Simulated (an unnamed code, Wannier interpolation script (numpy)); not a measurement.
# CdAu: cost and accuracy of the Hall conductivities, part 2 of 2

Aim: repeat the whole chain for CdAu with tighter settings, and see what each step buys.

unnamed code; PBE, plane waves, spinors with spin–orbit coupling; Wannier interpolation.

So far. Step 8 (SCF on spinors, the unnamed code): The run, held to time reversal, converged; its Fermi energy lies at 18.48 eV on this program's zero. Step 8 (SCF on spinors, the unnamed code): Against the run before, the free energy moves by -22 meV an atom.

## 9. Overlaps and projections

Level of this step: PBE plane-wave DFT on spinors with spin-orbit coupling, PAW potentials; Wannier functions (unnamed code).

The Wannier step is made anew for this run.

Trial orbitals: Cd 5s, Cd 5p, Cd 4d, Au 6s, Au 6p and Au 5d (36 spinor functions). The windows are counted from the Fermi energy of the run before: outer to 35.8 eV above it, frozen to 4.0 eV.

The input, input.yaml:

```yaml
crystal:
  lattice:
    - [3.32, 0.0, 0.0]
    - [0.0, 3.32, 0.0]
    - [0.0, 0.0, 3.32]
  atoms:
    - { symbol: Cd, position: [0.5, 0.5, 0.5] }
    - { symbol: Au, position: [0.0, 0.0, 0.0] }
kpoints:
  mp_grid: { grid: [8, 8, 8] }
scf:
  occupations: { method: fermi_dirac, width: 0.05 }
  n_extra_bands: 15
  max_iter: 120
hamiltonian:
  xc: pbe
magnetization:
  noncollinear: true
  spin_orbit: true
checkpoint:
  read: ck
output:
  wannier:
    kmesh: [5, 5, 5]
    projections:
      - { species: Cd, l: s, shell: 5 }
      - { species: Cd, l: p, shell: 5 }
      - { species: Cd, l: d, shell: 4 }
      - { species: Au, l: s, shell: 6 }
      - { species: Au, l: p, shell: 6 }
      - { species: Au, l: d, shell: 5 }
    seedname: w
    disentanglement: { window: [8.58, 54.31], frozen_window: [8.58, 22.48] }
```

Run with:

```
$ dft run input.yaml --threads 4 --pin off --max-ram 9216MiB --backend cpu --events-out ev --progress --plain --runs-dir out
```

Numbers of over 12 decimals in the logs are rounded to 6 here.

The log of the run:

```text
[...]
Crystal: 2 atoms, lattice volume = 36.594 Å³
Basis set: ecut = 420 eV, 739 PW (Γ)
Bands: 54, of which v1, the nominal top of the filled ones, is band 39 counted from 1 (38 counted from 0)
Symmetry: 48 space group operations + 48 with time reversal
[...]
k-points: 35 of 512
Projection manifold: j_resolved (fully-relativistic pseudo-atomic orbitals)
[...]
k-point 0: bands = [... 35 lower, 14.8296, 15.4917, 15.4917, 22.3103, 22.3103, 23.7380, 23.7380, 23.7380, ... 11 higher]
  k-point 1: bands = [... 35 lower, 14.7579, 15.3627, 15.3627, 21.4183, 21.4183, 23.3964, 23.3964, 24.2429, ... 11 higher]
  k-point 2: bands = [... 35 lower, 14.5504, 15.1292, 15.1292, 18.9712, 18.9712, 24.5896, 24.5896, 25.6038, ... 11 higher]
  k-point 34: bands = [... 35 lower, 15.3965, 20.4734, 20.4734, 20.8320, 20.8320, 21.4590, 21.4590, 22.8654, ... 11 higher]
[key lines of the parts left out:]
SCF converged after 3 iterations
Magnetization: |M| = 0.0000 μB,  M = (+0.0000, +0.0000, +0.0000) μB
Free energy (F): -21444.252377 eV
Fermi energy:    18.476262 eV
```

Wall time 12 s (4 threads of Intel Xeon Platinum 8488C (Sapphire Rapids), shared host); peak memory 0.98 GiB.

The run warns that some states missed the solver's threshold; the test on the path below shows whether that reached the model.

The run wrote the overlaps, projections and energies for the next step.

## 10. Interpolation on dense meshes

The script again builds its own model from the overlaps and sums it.

The input, berry.in:

```
seed = w
model = projections
fermi_energy = 18.47628
temperature = 100
threads = 4
electrons = 23
meshes = 25 25 25  50 50 50  75 75 75
reduce_mesh = true
outer_window = 8.58 54.12
frozen_window = 8.58 22.48
subspace_iterations = 15
spread_steps = 150
start = atomic
broadening = 0.05
bands_file = bands.tsv
path = 0 0 0  0 0.5 0  0.5 0.5 0  0 0 0  0.5 0.5 0.5  0 0.5 0
check_window = 1.5
```

Run with:

```
$ python berry.py berry.in
```

The log of the run:

```text
Wannier interpolation of Berry-phase quantities

 bands 90, functions 36, k-points 125 (5 5 5), neighbours 6
 states in the outer window: 66 to 72; frozen: 24 to 28
 subspace: Omega_I = 27.0197 A^2 after 15 iterations; least singular value of the projections 1.18e-01; spread descent 48 steps; share on the trial orbitals 0.9916
 total spread 43.9466 A^2
   n      centre (A)                     spread (A^2)
   1    1.6600    1.6600    1.6600     1.6189
   2    1.6600    1.6600    1.6600     1.6189
   3    1.6600    1.6600    1.6600     1.9048
   4    1.6600    1.6600    1.6600     1.9048
   5    1.6600    1.6600    1.6600     1.9049
   6    1.6600    1.6600    1.6600     1.9049
[...]
sums are averaged over 96 operations of the point group (48 with time reversal)
 Fermi level of the model for 23 electrons at 100 K: 18.4759 eV (-0 meV from the typed one)

 bands on the path within 1.5 eV of the Fermi level: miss against the run's own, r.m.s. 54.6 meV, largest 145 meV (128 levels)
 model ready after 17 s

 anomalous Hall conductivity at the Fermi level (S/cm)
   mesh            T = 0: yz          zx          xy    |  T: yz          zx          xy       seconds   points summed
   25   25   25          0.0         0.0         0.0  |         0.0         0.0         0.0      12.5     15625
   50   50   50          0.0         0.0         0.0  |         0.0         0.0         0.0       5.6      7000
   75   75   75          0.0         0.0         0.0  |         0.0         0.0         0.0      12.1     15000
 mesh 25 25 25: spin Hall z:xy x:yz y:zx     243.1     243.1     243.1; orbital    -478.1    -478.1    -478.1; Nernst   0.000   0.000   0.000
 mesh 50 50 50: spin Hall z:xy x:yz y:zx     246.0     246.0     246.0; orbital    -477.3    -477.3    -477.3; Nernst   0.000   0.000   0.000
 mesh 75 75 75: spin Hall z:xy x:yz y:zx     247.4     247.4     247.4; orbital    -475.8    -475.8    -475.8; Nernst   0.000   0.000   0.000
 largest part removed by the averaging on the shifted mesh 25 25 25 (noise of model and mesh): ahc 0, shc 6, ohc 4

 at the Fermi level, T = 100 K: states below 22.999, density of states 0.494 /eV a cell
[...]
plasma energies xx yy zz (eV):    8.260    8.260    8.260
[...]
spin Hall conductivity ((hbar/e) S/cm); rows current, columns field
   x         0.0        0.0        0.0
             0.0        0.0      247.4
             0.0     -247.4        0.0
   y         0.0        0.0     -247.4
             0.0        0.0        0.0
           247.4        0.0        0.0
   z         0.0      247.4        0.0
          -247.4        0.0        0.0
             0.0        0.0        0.0
 orbital (atom-centred) Hall conductivity ((hbar/e) S/cm); rows current, columns field
   x         0.0        0.0        0.0
             0.0        0.0     -475.8
             0.0      475.8        0.0
   y         0.0        0.0      475.8
             0.0        0.0        0.0
          -475.8        0.0        0.0
   z         0.0     -475.8        0.0
           475.8        0.0        0.0
             0.0        0.0        0.0
[...]
done after 47 s
```

Elapsed: 48 s, on 4 threads; peak memory 0.57 GiB; 2.5 min of CPU time.

The model misses the run's bands near the Fermi energy by more than 50 meV r.m.s. or 400 meV, so its sums are not taken as properties.

This step gave:

```yaml
least_singular_value_of_the_projections: 0.1182
miss_along_the_path_near_the_fermi_energy_r_m_s: 0.05456 eV
miss_along_the_path_near_the_fermi_energy_largest: 0.1451 eV
```

## 11. Outcome

- comparison: none obtained

Fewer than two runs gave values that stand (420 eV, SCF 5×5×5, Wannier 4×4×4: the model missed its limits, 420 eV, SCF 6×6×6, Wannier 4×4×4: the model missed its limits and 420 eV, SCF 8×8×8, Wannier 5×5×5: the model missed its limits), so the series gives no comparison.

[Logs and program files are shortened in this print: banners, set-up blocks, solver, clock and traceback lines can be left out without a mark of their own.]

[Logs are printed without paths, hosts, clocks, repeated set-up lines and the standing remarks that a program may print on its own settings, such as how far it seeks lower states.]

[Hosts, paths, dates, database ids (printed as entryN), source tags and the programs' standing remarks are cut or masked in the printed files.]

[Where a cell is said to come from a database of computed structures, the database is the Materials Project.]

[Lattice constants of own cells that a recipe calls measured were typed without a cited source.]
